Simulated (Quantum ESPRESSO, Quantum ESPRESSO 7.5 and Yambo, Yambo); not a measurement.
**Bi2S2O (P4/nmm): Bethe-Salpeter spectra with Yambo**

Aim: the absorption spectrum of Bi2S2O (P4/nmm) with electron-hole interaction, and what each part of the kernel does.

Program: Quantum ESPRESSO 7.5 and Yambo 5.3.0. Level of theory: PBEsol and many-body steps on it, plane waves. Results are calculated unless marked as measured.

Report form: the programs' logs are mostly left out.

## 1. The starting structure

The structure is tetragonal, space group P4/nmm (No. 129). The conventional cell has a = 3.954 Å, b = 3.954 Å, c = 14.051 Å, α = 90.00°, β = 90.00°, γ = 90.00°. Bi has 5 S at 2.52 to 2.82 Å nearest. Bi has 4 O at 2.34 Å and 4 S at 3.12 Å nearest. Nearest to S lie 4 Bi at 2.82 Å. Nearest to S lie 5 Bi at 2.52 to 3.12 Å. O has 4 Bi at 2.34 Å nearest. Farther neighbours and most contacts between anions are not listed.

The cell and positions are those that the Materials Project relaxed with its own functionals (PBE, PBE+U or r2SCAN), kept fixed. Spin-orbit coupling is left out unless a step names it.

## 2. Empty states on the mesh, 4×4×1 mesh, 295 bands

This step: Quantum ESPRESSO 7.5; DFT, PBEsol, plane waves, norm-conserving pseudopotentials.

The sums over transitions need many empty states on a uniform mesh; this step solves for them.

Input file pw.in:

```
&control
  calculation = 'nscf'
  prefix = 'x'
  outdir = 'o'
  pseudo_dir = 'pseudo'
/
&system
  ibrav = 0
  nat = 10
  ntyp = 3
  ecutwfc = 76.0
  nbnd = 295
  force_symmorphic = .true.
/
&electrons
  conv_thr = 1e-9
  electron_maxstep = 80
  diago_full_acc = .true.
  diago_thr_init = 5e-6
/
ATOMIC_SPECIES
  Bi 208.98 Bi.upf
  S 32.06 S.upf
  O 15.999 O.upf
CELL_PARAMETERS angstrom
  3.9541013900 0.0000000000 0.0000000000
  0.0000000000 3.9541013900 0.0000000000
  0.0000000000 0.0000000000 14.0505795800
ATOMIC_POSITIONS crystal
  Bi 0.0000000000 0.5000000000 0.8664958300
  Bi 0.5000000000 0.0000000000 0.1335041700
  Bi 0.5000000000 0.0000000000 0.5890931400
  Bi 0.0000000000 0.5000000000 0.4109068600
  S 0.5000000000 0.0000000000 0.8943134100
  S 0.0000000000 0.5000000000 0.1056865900
  S 0.0000000000 0.5000000000 0.6874875200
  S 0.5000000000 0.0000000000 0.3125124800
  O 0.0000000000 0.0000000000 0.5000000000
  O 0.5000000000 0.5000000000 0.5000000000
K_POINTS automatic
  4 4 1 0 0 0
```

Command:

```
$ OMP_NUM_THREADS=1 mpirun -n 4 pw.x -nk 4 -in pw.in > pw.out
```

It took 2.3 min on 4 MPI ranks of Arm Neoverse V2, shared host; peak memory 2 GiB; 9.2 min of CPU time.

This step gave:

```yaml
gap: 0.9445 eV
k_of_the_valence_top: 0, -0.5, 0
k_of_the_conduction_bottom: 0, -0.5, 0
least_direct_gap: 0.9445 eV
k_points_computed: 6
lowest_point_of_the_top_converged_band_above_the_valence_top: 50.1380 eV
```

On this mesh the gap is 0.944 eV.

The density comes from a self-consistent run that is not shown.

## 3. Conversion and set-up

This step: Yambo 5.3.0; conversion and set-up on PBEsol, plane waves, norm-conserving pseudopotentials.

The states are converted to the many-body program's format and the q mesh is built.

Command:

```
$ (cd o/x.save; p2y > p2y.log; mv SAVE ../..); yambo > setup.log
```

## 4. Screening and self-energy, 4×4×1 mesh, 295 bands, screening to 115.6 eV

G0W0 replaces the xc potential by the self-energy, built once from these orbitals. Only a window of levels is corrected, while the sums run over the empty bands that the input names.

This step: G0W0 on PBEsol, plane waves, norm-conserving pseudopotentials.

Input file gw1.in:

```
HF_and_locXC
gw0
dyson
ppa
em1d
rim_cut
RandQpts= 1000000
RandGvec= 1 RL
EXXRLvcs= 76 Ry
VXCRLvcs= 304 Ry
Chimod= "HARTREE"
% BndsRnXp
 1 | 295 |
%
NGsBlkXp= 8.5 Ry
% LongDrXp
 1 | 1 | 1 |
%
% GbndRnge
 1 | 295 |
%
DysSolver= "n"
ExtendOut
PPAPntXp= 27.21138 eV
% QPkrange
 1 | 6 | 55 | 70 |
%
```

Command:

```
$ OMP_NUM_THREADS=1 mpirun -n 4 yambo -F gw1.in -J gw1 -C gw1 > gw1.log
```

Numbers from this step:

| Quantity | Value |
| --- | --- |
| G0W0 gap on the mesh | 1.308 eV |
| starting gap on the mesh | 0.9445 eV |
| k of the valence top | 0, -0.5, 0 |
| k of the conduction bottom | 0, -0.5, 0 |
| least direct G0W0 gap on the computed points | 1.308 eV |

The gap on the mesh goes from 0.94 eV to 1.31 eV, a correction of +0.36 eV.

The gap opens by 0.364 eV; the next steps shift the empty bands rigidly by 0.364 eV.

## 5. Excitons

Light makes an electron and a hole together. The Bethe-Salpeter equation adds their screened attraction and their exchange, in a window of bands around the gap.

This step: Bethe-Salpeter equation on PBEsol with a scissors shift, plane waves, norm-conserving pseudopotentials.

Input file bse3.in:

```
optics
bss
bse
em1s
dipoles
rim_cut
RandQpts= 1000000
RandGvec= 1 RL
Chimod= "HARTREE"
BSKmod= "SEX"
BSEmod= "resonant"
BSSmod= "d"
BSENGexx= 30 Ry
BSENGBlk= 6 Ry
% BSEQptR
 1 | 1 |
%
% BSEBands
 49 | 76 |
%
% BEnRange
 0 | 6 | eV
%
% BDmRange
 0.1 | 0.1 | eV
%
BEnSteps= 121
% BLongDir
 1 | 0 | 0 |
%
% BndsRnXs
 1 | 171 |
%
NGsBlkXs= 6 Ry
% LongDrXs
 1 | 1 | 1 |
%
% KfnQP_E
 0.364 | 1.0 | 1.0 |
%
WRbsWF
```

Command:

```
$ OMP_NUM_THREADS=1 mpirun -n 4 yambo -F bse3.in -J bse3 -C bse3 > bse3.log
```

This step gave:

| Quantity | Value |
| --- | --- |
| transitions in the window | 3072 |
| direct gap of the transition levels | 1.308 eV |
| lowest state | 1.185 eV |
| first strong exciton (over a fiftieth of the strongest listed) | 1.195 eV |
| binding of the lowest state below the direct gap | 0.1235 eV |
| Coulomb term of one mesh cell | 0.1253 eV |

The binding is 0.99 times the screened Coulomb term of one mesh cell (0.13 eV), so it is not shown settled.

The lowest state lies at 1.185 eV, 0.124 eV under the direct gap.

Lines within 3 meV are set at the lowest of them, and the highest group, which the list may cut short, is left out. Exciton lines, with heights relative to the strongest:

| position (eV) | lines merged | strength, relative |
| --- | --- | --- |
| 1.185 | 2 | 0.0 |
| 1.195 | 2 | 100 |
| 1.228 | 2 | 0.0 |
| 1.234 | 1 | 0.0 |
| 1.359 | 1 | 0.0 |
| 1.672 | 1 | 0.0 |
| 1.682 | 1 | 0.0 |
| 1.699 | 4 | 73 |
| 1.704 | 2 | 85 |
| 1.710 | 2 | 0.0 |
| 1.728 | 1 | 0.0 |
| 1.782 | 4 | 0.0 |

The ε₂ has structure finer than the step of the table below, so its rows give means over 0.2 eV, whole bins alone (the curve runs from 0 to 6 eV). Peaks (eV: height): BSE 1.20: 44.7, 1.70: 68.7, 2.70: 34.4; no electron-hole interaction 1.30: 35.6, 1.85: 63.5, 2.85: 33.1.

Field along x; broadening 0.1 eV; transition window only. Limits: finite bands, cutoff and mesh; no spin-orbit coupling; coarse k mesh; exciton not shown settled in the k mesh. Table of ε₂ by photon energy; means over each step:

| photon energy (eV) | BSE | no electron-hole interaction |
| --- | --- | --- |
| 0.2 | 0.893 | 0.667 |
| 0.4 | 1.26 | 0.893 |
| 0.6 | 1.97 | 1.29 |
| 0.8 | 3.79 | 2.13 |
| 1.0 | 12.0 | 4.69 |
| 1.2 | 35.5 | 19.3 |
| 1.4 | 17.3 | 23.1 |
| 1.6 | 39.4 | 14.1 |
| 1.8 | 39.7 | 45.7 |
| 2.0 | 11.8 | 29.1 |
| 2.2 | 12.4 | 10.7 |
| 2.4 | 15.8 | 14.5 |
| 2.6 | 23.2 | 12.1 |
| 2.8 | 26.6 | 26.0 |
| 3.0 | 23.1 | 27.5 |
| 3.2 | 13.3 | 19.7 |
| 3.4 | 10.6 | 15.7 |
| 3.6 | 10.6 | 11.3 |
| 3.8 | 12.2 | 10.2 |
| 4.0 | 10.8 | 11.9 |
| 4.2 | 12.7 | 11.5 |
| 4.4 | 10.6 | 12.4 |
| 4.6 | 10.9 | 11.9 |
| 4.8 | 12.2 | 10.1 |
| 5.0 | 8.48 | 11.6 |
| 5.2 | 8.41 | 9.59 |
| 5.4 | 6.95 | 8.80 |
| 5.6 | 7.53 | 8.31 |
| 5.8 | 6.75 | 7.99 |

## 6. Levels from G0W0

This step: Bethe-Salpeter equation on PBEsol with G0W0 levels, plane waves, norm-conserving pseudopotentials.

Input file bse4.in:

```
optics
bss
bse
em1s
dipoles
rim_cut
RandQpts= 1000000
RandGvec= 1 RL
Chimod= "HARTREE"
BSKmod= "SEX"
BSEmod= "resonant"
BSSmod= "d"
BSENGexx= 30 Ry
BSENGBlk= 6 Ry
% BSEQptR
 1 | 1 |
%
% BSEBands
 55 | 70 |
%
% BEnRange
 0 | 5 | eV
%
% BDmRange
 0.1 | 0.1 | eV
%
BEnSteps= 101
% BLongDir
 1 | 0 | 0 |
%
% BndsRnXs
 1 | 171 |
%
NGsBlkXs= 6 Ry
% LongDrXs
 1 | 1 | 1 |
%
KfnQPdb= "E < ./gw1/ndb.QP"
WRbsWF
```

Command:

```
$ OMP_NUM_THREADS=1 mpirun -n 4 yambo -F bse4.in -J bse4,bse3_W -C bse4 > bse4.log
```

This step gave:

```yaml
transitions_in_the_window: 960
direct_gap_of_the_transition_levels: 1.308 eV
lowest_state: 1.186 eV
first_strong_exciton_over_a_fiftieth_of_the_strongest_listed: 1.196 eV
binding_of_the_lowest_state_below_the_direct_gap: 0.1219 eV
coulomb_term_of_one_mesh_cell: 0.1253 eV
```

The binding is 0.97 times the screened Coulomb term of one mesh cell (0.13 eV), so it is not shown settled.

The lowest state lies at 1.186 eV, 0.122 eV under the direct gap.

## 7. Triplet (no exchange term)

This step: Bethe-Salpeter equation on PBEsol with a scissors shift, plane waves, norm-conserving pseudopotentials.

bse5.in, as its differences from bse4.in of step 6:

```diff
@@ -12,3 +12,3 @@
 BSSmod= "d"
-BSENGexx= 30 Ry
+BSENGexx= 1 RL
 BSENGBlk= 6 Ry
@@ -37,3 +37,5 @@
 %
-KfnQPdb= "E < ./gw1/ndb.QP"
+% KfnQP_E
+ 0.364 | 1.0 | 1.0 |
+%
 WRbsWF
```

Command:

```
$ OMP_NUM_THREADS=1 mpirun -n 4 yambo -F bse5.in -J bse5,bse3_W -C bse5 > bse5.log
```

The lowest triplet lies at 1.136 eV; without spin-orbit coupling triplets are dark, so no spectrum is read.

## 8. Field along z

Input file bse6.in:

```
optics
bss
bse
em1s
dipoles
rim_cut
RandQpts= 1000000
RandGvec= 1 RL
Chimod= "HARTREE"
BSKmod= "SEX"
BSEmod= "resonant"
BSSmod= "h"
BSENGexx= 30 Ry
BSENGBlk= 6 Ry
% BSEQptR
 1 | 1 |
%
% BSEBands
 49 | 76 |
%
% BEnRange
 0 | 6 | eV
%
% BDmRange
 0.1 | 0.1 | eV
%
BEnSteps= 121
% BLongDir
 0 | 0 | 1 |
%
% BndsRnXs
 1 | 171 |
%
NGsBlkXs= 6 Ry
% LongDrXs
 1 | 1 | 1 |
%
% KfnQP_E
 0.364 | 1.0 | 1.0 |
%
BSHayTrs= -0.02
```

Command:

```
$ OMP_NUM_THREADS=1 mpirun -n 4 yambo -F bse6.in -J bse6,bse3_W -C bse6 > bse6.log
```

Numbers from this step:

```
transitions in the window           : 3072
direct gap of the transition levels : 1.308 eV
```

## 9. Beyond Tamm-Dancoff

Input file bse7.in:

```
optics
bss
bse
em1s
dipoles
rim_cut
RandQpts= 1000000
RandGvec= 1 RL
Chimod= "HARTREE"
BSKmod= "SEX"
BSEmod= "coupling"
BSSmod= "d"
BSENGexx= 30 Ry
BSENGBlk= 6 Ry
% BSEQptR
 1 | 1 |
%
% BSEBands
 55 | 70 |
%
% BEnRange
 0 | 5 | eV
%
% BDmRange
 0.1 | 0.1 | eV
%
BEnSteps= 101
% BLongDir
 1 | 0 | 0 |
%
% BndsRnXs
 1 | 171 |
%
NGsBlkXs= 6 Ry
% LongDrXs
 1 | 1 | 1 |
%
% KfnQP_E
 0.364 | 1.0 | 1.0 |
%
WRbsWF
```

Command:

```
$ OMP_NUM_THREADS=1 mpirun -n 4 yambo -F bse7.in -J bse7,bse3_W -C bse7 > bse7.log
```

Numbers from this step:

* transitions in the window: 960
* direct gap of the transition levels: 1.308 eV
* lowest state: 1.183 eV
* first strong exciton (over a fiftieth of the strongest listed): 1.193 eV
* binding of the lowest state below the direct gap: 0.1250 eV
* Coulomb term of one mesh cell: 0.1253 eV

The binding is 1.00 times the screened Coulomb term of one mesh cell (0.13 eV), so it is not shown settled.

The lowest state lies at 1.183 eV, 0.125 eV under the direct gap.

## 10. Finite momentum (q 2)

Input file bse8.in:

```
optics
bss
bse
em1s
dipoles
rim_cut
RandQpts= 1000000
RandGvec= 1 RL
Chimod= "HARTREE"
BSKmod= "SEX"
BSEmod= "resonant"
BSSmod= "d"
BSENGexx= 30 Ry
BSENGBlk= 6 Ry
% BSEQptR
 2 | 2 |
%
% BSEBands
 55 | 70 |
%
% BEnRange
 0 | 4 | eV
%
% BDmRange
 0.1 | 0.1 | eV
%
BEnSteps= 81
% BLongDir
 1 | 0 | 0 |
%
% BndsRnXs
 1 | 171 |
%
NGsBlkXs= 6 Ry
% LongDrXs
 1 | 1 | 1 |
%
% KfnQP_E
 0.364 | 1.0 | 1.0 |
%
WRbsWF
```

Command:

```
$ OMP_NUM_THREADS=1 mpirun -n 4 yambo -F bse8.in -J bse8,bse3_W -C bse8 > bse8.log
```

Numbers from this step:

```
transitions in the window                                      : 960
lowest state                                                   : 1.852 eV
first strong exciton (over a fiftieth of the strongest listed) : 1.852 eV
```

The lowest state lies at 1.852 eV.

The ε₂ has structure finer than the step of the table below, so its rows give means over 0.2 eV, whole bins alone (the curve runs from 0 to 4 eV). Peaks (eV: height): BSE 3.00: 6.03, 3.75: 9.52; no electron-hole interaction 3.05: 8.20, 3.50: 6.96, 3.85: 10.6.

Longitudinal response along q; broadening 0.1 eV; transition window only; momentum transfer q number 2. Limits: finite bands, cutoff and mesh; no spin-orbit coupling; coarse k mesh; exciton not shown settled in the k mesh. ε₂ against photon energy; means over each step:

| photon energy (eV) | BSE | no electron-hole interaction |
| --- | --- | --- |
| 0.2 | 0.0595 | 0.0630 |
| 0.4 | 0.0679 | 0.0716 |
| 0.6 | 0.0787 | 0.0823 |
| 0.8 | 0.0928 | 0.0962 |
| 1.0 | 0.113 | 0.115 |
| 1.2 | 0.143 | 0.141 |
| 1.4 | 0.197 | 0.184 |
| 1.6 | 0.335 | 0.270 |
| 1.8 | 0.914 | 0.571 |
| 2.0 | 1.60 | 1.39 |
| 2.2 | 1.16 | 1.37 |
| 2.4 | 1.62 | 1.33 |
| 2.6 | 2.53 | 2.18 |
| 2.8 | 4.18 | 4.22 |
| 3.0 | 5.55 | 7.30 |
| 3.2 | 4.56 | 5.79 |
| 3.4 | 5.55 | 5.76 |
| 3.6 | 5.96 | 6.06 |
| 3.8 | 8.83 | 9.45 |

## 11. Finite momentum (q 3)

bse9.in, as its differences from bse8.in of step 10:

```diff
@@ -15,3 +15,3 @@
 % BSEQptR
- 2 | 2 |
+ 3 | 3 |
 %
```

Command:

```
$ OMP_NUM_THREADS=1 mpirun -n 4 yambo -F bse9.in -J bse9,bse3_W -C bse9 > bse9.log
```

Numbers from this step:

| Item | Value |
| --- | --- |
| transitions in the window | 960 |
| lowest state | 1.685 eV |
| first strong exciton (over a fiftieth of the strongest listed) | 1.989 eV |

The lowest state lies at 1.685 eV.

## 12. RPA with local fields (no direct term)

Input file bse10.in:

```
optics
bss
bse
em1s
dipoles
rim_cut
RandQpts= 1000000
RandGvec= 1 RL
Chimod= "HARTREE"
BSKmod= "HARTREE"
BSEmod= "resonant"
BSSmod= "h"
BSENGexx= 30 Ry
BSENGBlk= 6 Ry
% BSEQptR
 1 | 1 |
%
% BSEBands
 49 | 76 |
%
% BEnRange
 0 | 6 | eV
%
% BDmRange
 0.1 | 0.1 | eV
%
BEnSteps= 121
% BLongDir
 1 | 0 | 0 |
%
% BndsRnXs
 1 | 171 |
%
NGsBlkXs= 6 Ry
% LongDrXs
 1 | 1 | 1 |
%
% KfnQP_E
 0.364 | 1.0 | 1.0 |
%
BSHayTrs= -0.02
```

Command:

```
$ OMP_NUM_THREADS=1 mpirun -n 4 yambo -F bse10.in -J bse10,bse3_W -C bse10 > bse10.log
```

Numbers from this step:

| Item | Value |
| --- | --- |
| transitions in the window | 3072 |
| direct gap of the transition levels | 1.308 eV |

The ε₂ has structure finer than the step of the table below, so its rows give means over 0.2 eV, whole bins alone (the curve runs from 0 to 6 eV). Peaks (eV: height): BSE 1.35: 35.2, 1.90: 61.8, 2.90: 30.6; no electron-hole interaction 1.30: 35.6, 1.85: 63.5, 2.85: 33.1.

Field along x; broadening 0.1 eV; transition window only. Limits: finite bands, cutoff and mesh; no spin-orbit coupling; coarse k mesh. The ε₂ by photon energy; means over each step:

```
photon energy (eV)    BSE  no electron-hole interaction
               0.2  0.623                         0.667
               0.4  0.823                         0.893
               0.6   1.16                          1.29
               0.8   1.84                          2.13
               1.0   3.65                          4.69
               1.2   12.8                          19.3
               1.4   27.5                          23.1
               1.6   14.4                          14.1
               1.8   40.5                          45.7
               2.0   33.7                          29.1
               2.2   11.2                          10.7
               2.4   14.5                          14.5
               2.6   11.6                          12.1
               2.8   22.0                          26.0
               3.0   26.7                          27.5
               3.2   20.1                          19.7
               3.4   15.1                          15.7
               3.6   11.7                          11.3
               3.8   9.32                          10.2
               4.0   11.2                          11.9
               4.2   10.9                          11.5
               4.4   12.3                          12.4
               4.6   10.6                          11.9
               4.8   9.16                          10.1
               5.0   10.3                          11.6
               5.2   8.50                          9.59
               5.4   8.51                          8.80
               5.6   8.33                          8.31
               5.8   8.55                          7.99
```

## 13. Solver that the build lacks

Input file bse11.in:

```
optics
bss
bse
em1s
dipoles
rim_cut
RandQpts= 1000000
RandGvec= 1 RL
Chimod= "HARTREE"
BSKmod= "SEX"
BSEmod= "resonant"
BSSmod= "s"
BSENGexx= 30 Ry
BSENGBlk= 6 Ry
% BSEQptR
 1 | 1 |
%
% BSEBands
 55 | 70 |
%
% BEnRange
 0 | 4 | eV
%
% BDmRange
 0.1 | 0.1 | eV
%
BEnSteps= 81
% BLongDir
 1 | 0 | 0 |
%
% BndsRnXs
 1 | 171 |
%
NGsBlkXs= 6 Ry
% LongDrXs
 1 | 1 | 1 |
%
% KfnQP_E
 0.364 | 1.0 | 1.0 |
%
WRbsWF
```

Command:

```
$ OMP_NUM_THREADS=1 mpirun -n 4 yambo -F bse11.in -J bse11,bse3_W -C bse11 > bse11.log
```

The run ended normally, though the input holds a fault or crude settings.

The fault put into this input: solver that the build lacks.

## 14. Empty states on the mesh, 6×6×2 mesh, 122 bands

This step: Quantum ESPRESSO 7.5; DFT, PBEsol, plane waves, norm-conserving pseudopotentials.

pw.in: that of step 2 with these lines changed.

```diff
@@ -11,3 +11,3 @@
   ecutwfc = 76.0
-  nbnd = 295
+  nbnd = 122
   force_symmorphic = .true.
@@ -40,2 +40,2 @@
 K_POINTS automatic
-  4 4 1 0 0 0
+  6 6 2 0 0 0
```

Command:

```
$ OMP_NUM_THREADS=1 mpirun -n 4 pw.x -nk 4 -in pw.in > pw.out
```

Wall time 1.7 min (4 MPI ranks); peak memory 1.1 GiB; 6.9 min of CPU time.

Numbers from this step:

```yaml
gap: 0.9445 eV
k_of_the_valence_top: 0, -0.5, 0
k_of_the_conduction_bottom: 0, -0.5, 0
least_direct_gap: 0.9445 eV
k_points_computed: 20
lowest_point_of_the_top_converged_band_above_the_valence_top: 18.46 eV
```

On this mesh the gap is 0.944 eV.

[end of part 1 of 2]

[Paths, hosts, dates, memory and timing lines, banners, echoed tables and standing remarks are left out of the program output.]

[Logs are printed without paths, hosts, clocks, repeated set-up lines and the standing remarks that a program may print on its own settings, such as how far it seeks lower states.]

[Runs of the session that timed out or met a known fault of the program may be left out.]

[Hosts, paths, dates, database ids (printed as entryN), source tags and the programs' standing remarks are cut or masked in the printed files.]
